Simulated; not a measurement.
# From PBE to G0W0: WS2 (layers cut from the bulk crystal), part 2 of 2

Wanted: the gap of WS2 (layers cut from the bulk crystal) with a many-body correction, and the time that it takes.

PBE, then G0W0 on it, plane waves, PAW. Known limits of the many-body steps: finite bands, screening cutoff and k mesh; no spin-orbit coupling in G0W0; screening cutoff under 40 eV in some runs.

So far. Step 2 (The PBE band structure): Over mesh and path the gap is 1.354 eV, from k = Γ to k = (0.167, 0.167, 0.000). The least direct gap found is 1.879 eV, at k = (0.333, 0.333, 0.000). On the 9×9×1 mesh alone the same run gives 1.451 eV, so that mesh misses an edge of PBE: 1.451 − 1.354 = +0.097 eV. The program's warnings for this run: xc potential rough in thin density. Step 3 (One-shot GW): Over 9 of 12 irreducible mesh points the G0W0 gap is 2.042 eV, from k = Γ to k = (0.111, 0.222, 0.000).

### Step 4. Spin-orbit coupling

This run has two-component orbitals with spin-orbit coupling.

This step: DFT, PBE with spin-orbit coupling, plane waves, PAW; PAW set soft_1.

input.yaml reads:

```yaml
crystal:
  lattice:
    - [3.1571023011, 0.0, 0.0]
    - [-1.5785511505, 2.7341307951, 0.0]
    - [0.0, 0.0, 41.7]
  atoms:
    - { symbol: S, position: [0.6666666667, 0.3333333333, 0.3892577191] }
    - { symbol: W, position: [0.3333333333, 0.6666666667, 0.4270625379] }
    - { symbol: S, position: [0.6666666667, 0.3333333333, 0.4648236041] }
    - { symbol: S, position: [0.3333333333, 0.6666666667, 0.5351763959] }
    - { symbol: W, position: [0.6666666667, 0.3333333333, 0.5729374621] }
    - { symbol: S, position: [0.3333333333, 0.6666666667, 0.6107422809] }
  periodic: [true, true, false]
kpoints:
  mp_grid: { grid: [9, 9, 1] }
  band_path:
    path:
      - [0.0, 0.0, 0.0]
      - [0.5, 0.0, 0.0]
      - [0.3333333333, 0.3333333333, 0.0]
      - [0.1666666667, 0.1666666667, 0.0]
    npoints: 1
hamiltonian:
  xc: pbe
  pseudopotentials: { kind: paw_fr, paw: { folder: soft_1 } }
scf:
  occupations: { method: fixed }
  n_extra_bands: 12
magnetization:
  noncollinear: true
  spin_orbit: true
output:
  eigenvalues: true
```

Run with:

```sh
$ dft run input.yaml --threads 2 --pin off --max-ram 73728MiB --backend cuda --events-out ev --progress --plain --runs-dir out --devices 1 --max-vram 13GiB
```

Numbers of over 12 decimals in the logs are rounded to 6 here.

Output:

```text
[...]
GPUs: using 1 of 1 available (devices: 1).
[...]
non-collinear run that drives no moment, with spin-orbit: no starting moment large enough to seed its density (crystal.atoms[].spin), no starting occupations that ask for one, no magnetisation constraint and no magnetic field, so the semilocal B_xc is pinned to zero
[...]
GPU FFT provider: cuFFT
GPU libraries: cuBLAS 13.8.2, cuFFT 12.4.0, cuSOLVER 12.3.4
Crystal: 6 atoms, lattice volume = 359.952 Å³
Basis set: ecut = 420 eV, 6919 PW (Γ)
Bands: 64, of which v1, the nominal top of the filled ones, is band 52 counted from 1 (51 counted from 0)
Symmetry: 12 space group operations + 12 with time reversal
[...]
k-points: 12 of 81
Projection manifold: j_resolved (fully-relativistic pseudo-atomic orbitals)
[...]
GPU buffer pool allocated for 165888 grid points (all kernels)
[...]
SCF iter   1: F=—  HF=-24435.096157 eV  |F-HF|=—  |Δ(HF+E_count)|=         —  Δρ=2.62e-2  dr2=2.82e0  dr2_m=0.00e0 (ungated)  ethr=3.10e-3  |M|=0.00e0 ∫|m|=0.00e0 μB  |m|>n=0.0e0 m-floor=0.0e0 τ_xc=0.0e0  β_m=0.30  ⟨swp⟩=7.3  Hψ=2518  notcnv=0  defer=84
[...]
spin=Noncollinear: Resta preconditioning applied to the charge; magnetization (m_x, m_y, m_z) channels mix plain (no charge-response kernel on spin).
SCF iter   2: F=—  HF=-24434.512009 eV  |F-HF|=—  |Δ(HF+E_count)|=   5.84e-1  Δρ=1.53e-2  dr2=9.29e-1  dr2_m=0.00e0 (ungated)  ethr=3.10e-3  |M|=0.00e0 ∫|m|=0.00e0 μB  |m|>n=0.0e0 m-floor=0.0e0 τ_xc=0.0e0  β_m=0.45  ⟨swp⟩=3.6  Hψ=751  notcnv=0  defer=82
[...]
SCF iter  10: F=-24434.232196 eV  HF=-24434.232196 eV  |F-HF|=3.10e-8  |Δ(HF+E_count)|=   9.16e-8  Δρ=2.95e-6  dr2=4.58e-8  dr2_m=0.00e0 (ungated)  ethr=1.92e-10  |M|=0.00e0 ∫|m|=0.00e0 μB  |m|>n=0.0e0 m-floor=0.0e0 τ_xc=0.0e0  ⟨swp⟩=19.0  Hψ=2920  notcnv=0
SCF 1 converged in 10 iterations: F = -24434.232196 eV  dr2 = 4.58e-8
[...]
SCF converged after 10 iterations
Magnetization: |M| = 0.0000 μB,  M = (+0.0000, +0.0000, +0.0000) μB
Absolute magnetization: 0.0000 μB (∫|m|)
  site 0: m = (+0.0000, +0.0000, +0.0000) μB, |m| = 0.0000 μB  (R = 0.99 Å)
  site 1: m = (+0.0000, +0.0000, +0.0000) μB, |m| = 0.0000 μB  (R = 0.99 Å)
  site 2: m = (+0.0000, +0.0000, +0.0000) μB, |m| = 0.0000 μB  (R = 0.99 Å)
  site 3: m = (+0.0000, +0.0000, +0.0000) μB, |m| = 0.0000 μB  (R = 0.99 Å)
  site 4: m = (+0.0000, +0.0000, +0.0000) μB, |m| = 0.0000 μB  (R = 0.99 Å)
  site 5: m = (+0.0000, +0.0000, +0.0000) μB, |m| = 0.0000 μB  (R = 0.99 Å)
Free energy (F): -24434.232196 eV
[...]
Internal energy: -24434.232196 eV  (E = F + TS)
E sigma→0 (E₀):  -24434.232196 eV
Fermi energy:    -5.245478 eV
[...]
--- Band table (eV; the first three rows and the last of 12) ---
  k-point 0: bands = [... 48 lower, -5.9793, -5.9793, -5.2455, -5.2455, -2.8441, -2.8441, -2.8387, -2.8387, ... 8 higher]
  k-point 1: bands = [... 48 lower, -6.0341, -6.0341, -5.5521, -5.5521, -3.1541, -3.1541, -3.0652, -3.0652, ... 8 higher]
  k-point 2: bands = [... 48 lower, -6.4309, -6.4309, -6.3602, -6.3602, -3.6141, -3.6141, -3.2640, -3.2640, ... 8 higher]
  k-point 11: bands = [... 48 lower, -5.9076, -5.9076, -5.4732, -5.4732, -3.8039, -3.8039, -3.7646, -3.7646, ... 8 higher]
```

Elapsed: 4.5 s, on 1 × NVIDIA H100 80GB HBM3 (shared by 6 runs) with 2 threads of AMD EPYC 7R13 (Zen 3), shared host; peak memory 1 GiB; 4.5 s of CPU time.

This step gave:

```
gap                             : 1.291 eV
valence top at                  : Γ
conduction bottom at            : k = (0.167, 0.167, 0.000)
least direct gap                : 1.669 eV
cell height                     : 41.70 Å
thickness between outer atoms   : 9.236 Å
ionisation potential (top face) : 5.245 eV
electron affinity (top face)    : 3.955 eV
```

Over mesh and listed points the gap is 1.291 eV, from k = Γ to k = (0.167, 0.167, 0.000). The least direct gap found is 1.669 eV, at k = (0.333, 0.333, 0.000). On the 9×9×1 mesh alone the same run gives 1.386 eV, so that mesh misses an edge of PBE+SOC: 1.386 − 1.291 = +0.095 eV. PBE+SOC against PBE: 1.291 − 1.354 = −0.063 eV, with the same mesh, set of files (read in its fully relativistic form for the spin-orbit run) and cutoff, and both edges at the same k points. The spin-orbit run sees mesh and listed points alone, so its gap is an upper bound: the coupling can move an edge off these points, and the change over the zone, its sign included where it is small, is not known.

### Step 5. Side by side

Each gap is the least one over the points named; times are wall times on shared hosts, not benchmarks. A G0W0 time includes the run's own self-consistent start. Runs with listed points see these and the mesh alone, so an edge that moves elsewhere is missed. Rows marked * are further runs, not shown as steps, whose inputs differ from the G0W0 step on the same start in the columns given; solver thresholds can differ too.

```csv
level,mesh,"files, cutoff","bands summed, screening",points,gap (eV),valence top,conduction bottom,least direct gap (eV),time
PBE,9×9×1,"soft_1 PAW, 420 eV",-,mesh and path,1.354,Γ,"(0.167, 0.167, 0.000)",1.879,6.2 s
PBE+SOC,9×9×1,"soft_1 PAW, 420 eV",-,mesh and listed points,1.291,Γ,"(0.167, 0.167, 0.000)",1.669,4.5 s
G0W0@PBE*,9×9×1,"soft_1 PAW, 420 eV","217, 38 eV",9 of 12 irreducible mesh points,2.000,Γ,"(0.111, 0.222, 0.000)",2.568,23 s
G0W0@PBE,9×9×1,"soft_1 PAW, 420 eV","504, 70 eV",9 of 12 irreducible mesh points,2.042,Γ,"(0.111, 0.222, 0.000)",2.544,58 s
```

### Step 6. Outcome

```json
{
 "PBE gap over mesh and path": "1.354 eV, from k = Γ to k = (0.167, 0.167, 0.000)",
 "G0W0@PBE gap over 9 of 12 irreducible mesh points": "2.042 eV, from k = Γ to k = (0.111, 0.222, 0.000)",
 "PBE+SOC gap over mesh and listed points": "1.291 eV",
 "GW settings": "9×9×1 mesh, 478 empty bands, screening to 70 eV, PAW set soft_1 files",
 "known limits": "finite bands, screening cutoff and k mesh; no spin-orbit coupling in G0W0; screening cutoff under 40 eV in some runs"
}
```

Over 9 of 12 irreducible mesh points the G0W0 gap is 2.042 eV, from k = Γ to k = (0.111, 0.222, 0.000). The PBE gap of this run on the mesh is 1.451 eV. The two states that bound the G0W0 gap lie that far apart at the start, so the correction of the gap is 2.042 − 1.451 = +0.591 eV. The valence state moves by −5.339 − (−5.266) = −0.073 eV and the conduction state by −3.297 − (−3.815) = +0.518 eV, on the run's own scale; with 217 bands the edge states move by +0.264 and +0.814 eV, so the split between the edges depends on the bands and cutoff. Over mesh and path, PBE puts the conduction bottom at k = (0.167, 0.167, 0.000), where no G0W0 correction was computed. The G0W0 gap over the whole zone is therefore not known from this run; at its settings it can only be equal to or under the 2.042 eV found, and no correction is carried over from another point. For the start itself the gap is 1.354 eV over mesh and path and 1.451 eV on the mesh of the G0W0 run. From 217 bands and 38 eV to 504 bands and 70 eV the gap moves by 2.042 − 2.000 = +0.042 eV; bands and screening cutoff rise together, so their parts are not told apart. Two runs can't test a law of convergence, so the limit is not known. PBE+SOC against PBE: 1.291 − 1.354 = −0.063 eV, with the same mesh, set of files (read in its fully relativistic form for the spin-orbit run) and cutoff, and both edges at the same k points. The spin-orbit run sees mesh and listed points alone, so its gap is an upper bound: the coupling can move an edge off these points, and the change over the zone, its sign included where it is small, is not known. What spin-orbit coupling does to the G0W0 levels was not computed, so no sum with the G0W0 gap is formed. The G0W0 runs are scalar-relativistic. No pair of G0W0 runs that differ in the mesh alone is shown (9×9×1 is a supercell whose nearest images lie 28 Å apart), so the error from the mesh is not known here. G0W0 is shown with one set of atomic data (soft_1 PAW), so the error from the files is not known here. A screening cutoff under 40 eV is crude: G0W0@PBE with 217 bands at 38 eV.

[Paths, hosts, dates, memory and timing lines, banners, echoed tables and standing remarks are left out of the program output.]

[Logs are printed without paths, hosts, clocks, repeated set-up lines and the standing remarks that a program may print on its own settings, such as how far it seeks lower states.]

[Runs of the session that timed out or met a known fault of the program may be left out.]

[Cells called generated may have been cut or substituted from an entry of the Crystallography Open Database or the Materials Project.]

[Hosts, paths, dates, database ids (printed as entryN), source tags and the programs' standing remarks are cut or masked in the printed files.]
